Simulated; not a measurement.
# The substitutional impurity Nb_C in C (Fd-3m) at charge +1, part 2 of 2

How does the lattice of C (Fd-3m) respond to Nb_C at charge +1, and which states lie at the filling edge? The model is a cell of 128 host atoms with 1 C taken out and 1 Nb put in.

Plane-wave PAW DFT, PBEsol; relaxation and single points of a defect supercell at fixed charge in a uniform background.

So far: The structure; Relaxing the atoms, PBEsol.

## 3. Levels and charges at this geometry

Level of this step: plane-wave PAW DFT, PBEsol; single point of a charged defect supercell on the structure relaxed with PBEsol; PAW set soft_1.

Defect states can disperse in a cell of this size, so the energy is taken again at a 2×2×2 shifted mesh, on the relaxed structure. This run also reports how far each state near the gap is spread.

The sampling is now a 2×2×2 shifted mesh.

Contents of qp1.point/input.yaml:

```yaml
crystal:
  checkpoint: "../qp1.relax.run"
  host: checkpoint
total_charge: 1
basis:
  ecutwfc: 420
  xc_grid: 2
hamiltonian:
  xc: pbesol
  pseudopotentials: { kind: paw, paw: { folder: soft_1 }, xc_functional: pbe }
kpoints:
  mp_grid: { grid: [2, 2, 2], shift: [0.5, 0.5, 0.5] }
scf:
  occupations: { method: fermi_dirac, width: 0.01 }
  max_iter: 60
output:
  forces: true
  eigenvalues: true
  charged_corrections:
    epsilon: 5.87
    static_epsilon: 5.87
    defect_position: [0.5, 0.5, 0.5]
  eigenstates: { localisation: true }
  populations: true
checkpoint:
  read: "../qp1.relax.run"
  write: "../qp1.point.run"
  compress: false
  write_wavefunctions: false
  write_every: 100000
```

The run is started by

```bash
$ dft run input.yaml --threads 4 --pin off --max-ram 15073MiB --backend cpu --events-out ev --progress --plain --runs-dir out
```

Numbers of over 12 decimals in the logs are rounded to 6 here.

Log:

```text
[...]
Warning: the atoms were moved onto the symmetric positions of the space group found under crystal.symmetry.tolerance 1.0e-5 (fractional; [...]
Warning: checkpoint.read: the run can stay near the saved state's solution: 82 site(s) moved relative to the saved geometry (max |Δs| = 6.157e-6 fractional); [...]
crystal.checkpoint: the structure is that of <dir>, a `relax` run, at its step 8: its result, under pbesol at a charge of 1 e; 128 atoms read, 0 with a starting moment; crystal.structure_sha256 for this input is
[...]
Crystal: 128 atoms, lattice volume = 718.100 Å³
Basis set: ecut = 420 eV, 14163 PW (Γ), exchange–correlation on 144×144×144 points (8 copies of the dense FFT grid, shifted against one another)
Bands: 388, of which v1, the nominal top of the filled ones, is band 260 counted from 1 (259 counted from 0)
Symmetry: 6 space group operations
[...]
k-points: 2 of 8 (time reversal used)
[...]
iter 1 solved again at ethr=5.47e-6 eV; its pass at ethr=3.10e-3 eV (dr2=2.85e-2 eV) is discarded
[...]
SCF iter   6: F=-35824.940896 eV  HF=-35824.940896 eV  |F-HF|=1.35e-9  |Δ(HF+E_count)|=   7.14e-9  Δρ=5.53e-7  dr2=2.35e-9  ethr=1.15e-11  ⟨swp⟩=10.0  Hψ=3239  notcnv=0
SCF 1 converged in 6 iterations: F = -35824.940896 eV  dr2 = 2.35e-9
[...]
SCF converged after 6 iterations
Free energy (F): -35824.940896 eV
[...]
Internal energy: -35824.940896 eV  (E = F + TS)
E sigma→0 (E₀):  -35824.940896 eV
Fermi energy:    15.095191 eV
[...]
--- Forces (eV/Å), atoms counted from 1 ---
  atom   1  C      0.03392617     0.03392617     0.03392617
  atom   2  C     -0.03712188    -0.03712188    -0.03712188
  [... 51 atoms left out ...]
  atom  54  C     -0.11146911     0.11292805     0.11292805
  [... 22 atoms left out ...]
  atom  77  C      0.00363933     0.10035160     0.00363933
  atom  78  C      0.11292805    -0.11146911     0.11292805
  [... 4 atoms left out ...]
  atom  83  C      0.00363933     0.00363933     0.10035160
  atom  84  C      0.11292805     0.11292805    -0.11146911
  atom  85  Nb    -0.25106036    -0.25106036    -0.25106036
  atom  86  C     -0.02910707    -0.02910707    -0.02910707
  atom  87  C      0.04198504     0.04198504     0.02400930
  [... 5 atoms left out ...]
  atom  93  C      0.04198504     0.02400930     0.04198504
  [... 23 atoms left out ...]
  atom 117  C      0.02400930     0.04198504     0.04198504
  [... 11 atoms left out ...]
  max |Σ_I F_I| component: 2.53e-5 eV/Å
--- Charged-cell corrections in eV (Makov–Payne, q = +1.000 e, ε = 5.870) ---
[...]
E_corr1          = +0.395605  (monopole, q²α_M/2εL)
[...]
--- Band table (eV) ---
[...]
--- Löwdin populations: 128 sites ---
  site symbol       q [e]
     0      C      3.9822
     1      C      3.9828
  [... 51 atoms left out ...]
    53      C      4.0666
  [... 22 atoms left out ...]
    76      C      3.9918
    77      C      4.0666
  [... 4 atoms left out ...]
    82      C      3.9918
    83      C      4.0666
    84     Nb     12.1611
    85      C      4.2105
    86      C      3.9780
  [... 5 atoms left out ...]
    92      C      3.9780
  [... 23 atoms left out ...]
   116      C      3.9780
  [... 11 atoms left out ...]
  spilling = 0.003278 (of n_electrons = 520.000000)
```

It took 39 s on 4 threads of Intel Xeon 6975P-C (Granite Rapids), shared host; peak memory 3 GiB.

The column dr2 measures how far the density is from self-consistency, as an energy; F and HF (Harris–Foulkes) agree once it is small.

Under PBEsol at a 2×2×2 shifted mesh the largest force component on this structure is 0.25 eV/Å, so it isn't at rest in these settings.

States next to the filling edge at the first k-point, on the run's own zero (eigenstates.tsv). The participation number counts the atoms that a state is spread over, of 128; bands count from 0.

```tsv
spin	band	energy (eV)	occupation	participation	largest share on	share
both	254	12.901	2.00	30.8	C86	0.15
both	255	12.981	2.00	27.6	Nb85	0.13
both	256	12.981	2.00	27.6	Nb85	0.13
both	257	13.282	2.00	49.5	C86	0.10
both	258	13.708	2.00	103.9	Nb85	0.04
both	259	13.708	2.00	103.9	Nb85	0.04
both	260	16.518	0.00	3.8	Nb85	0.50
both	261	16.518	0.00	3.8	Nb85	0.50
both	262	18.093	0.00	41.3	Nb85	0.09
both	263	18.093	0.00	41.3	Nb85	0.09
both	264	18.146	0.00	46.3	Nb85	0.08
```

Under PBEsol at the first k-point of a 2×2×2 shifted mesh, the highest filled state is spread over 104 of 128 atoms, and the lowest empty one, 2.81 eV above it, is spread over 4 of 128 atoms.

Valence electrons by atom (Löwdin), nearest atoms first, with the excess over far atoms of the same element, which can also hold differences between inequivalent host sites (the log counts sites from 0):

```tsv
atom	distance from the centre (Å)	electrons	excess
Nb85	0.51	12.161	-
C86	1.60	4.211	0.228
C78	1.91	4.067	0.084
C84	1.91	4.067	0.084
C54	1.92	4.067	0.084
C117	2.51	3.978	-0.005
C87	2.51	3.978	-0.005
C93	2.51	3.978	-0.005
```

## 4. What came out

```
charge                                                                 : +1
total moment                                                           : none, the run has no spin polarisation
energy gained in the first finished relaxation of this state as set up : 24.84 eV, from the randomly displaced start
largest displacement from the ideal sites                              : 0.51 Å
neighbours of Nb85                                                     : C 1.84, C 1.84, C 1.84, C 2.11, C 2.19, C 2.19, C 2.19 Å
correction by place-levels, image charge and alignment (PBEsol)        : 0.73 eV
move of Nb85 off its site                                              : 0.51 Å
highest filled state at the first k-point                              : spread over 104 of 128 atoms
lowest empty state at the first k-point                                : 2.81 eV above it, spread over 4 of 128 atoms
```

At charge +1 the cell relaxes by 24.84 eV from its start (a figure that depends in part on that start) in its first finished relaxation; after the last one (PBEsol) atoms stand up to 0.51 Å from the ideal sites; at the first k-point the highest filled state is spread over 104 of 128 atoms and the lowest empty one lies 2.81 eV above it. place-levels (PBEsol) holds charge +1 at 0 μB (lowest) and 2 μB (2.36 eV over the lowest), and puts (+1/0) at 2.05 eV above the valence top, with a gap of 4.02 eV. The energy fell by 24.843 eV from the randomly displaced start; against the sites as typed, Nb85 ends farthest off, by 0.51 Å, once the mean shift is taken out. Against a neutral run at the same places, place-levels reads the difference in charge as narrow (0.97 Å where it is widest against the cell, wide from 1.42 Å); the carrier so read can be that of either run. Limits: PBEsol makes the gap too small and tends to spread out bound carriers; force components of up to 0.25 eV/Å remain in a run at the final settings.

[Logs are printed without paths, hosts, clocks, repeated set-up lines and the standing remarks that a program may print on its own settings, such as how far it seeks lower states.]

[Hosts, paths, dates, database ids (printed as entryN), source tags and the programs' standing remarks are cut or masked in the printed files.]

[A defect's name tells the site on which it was built; relaxed atoms can leave that site.]

[For some hosts the program warned that the k-mesh of the response run may be too coarse for force constants and the static dielectric constant; such warnings are not shown here.]
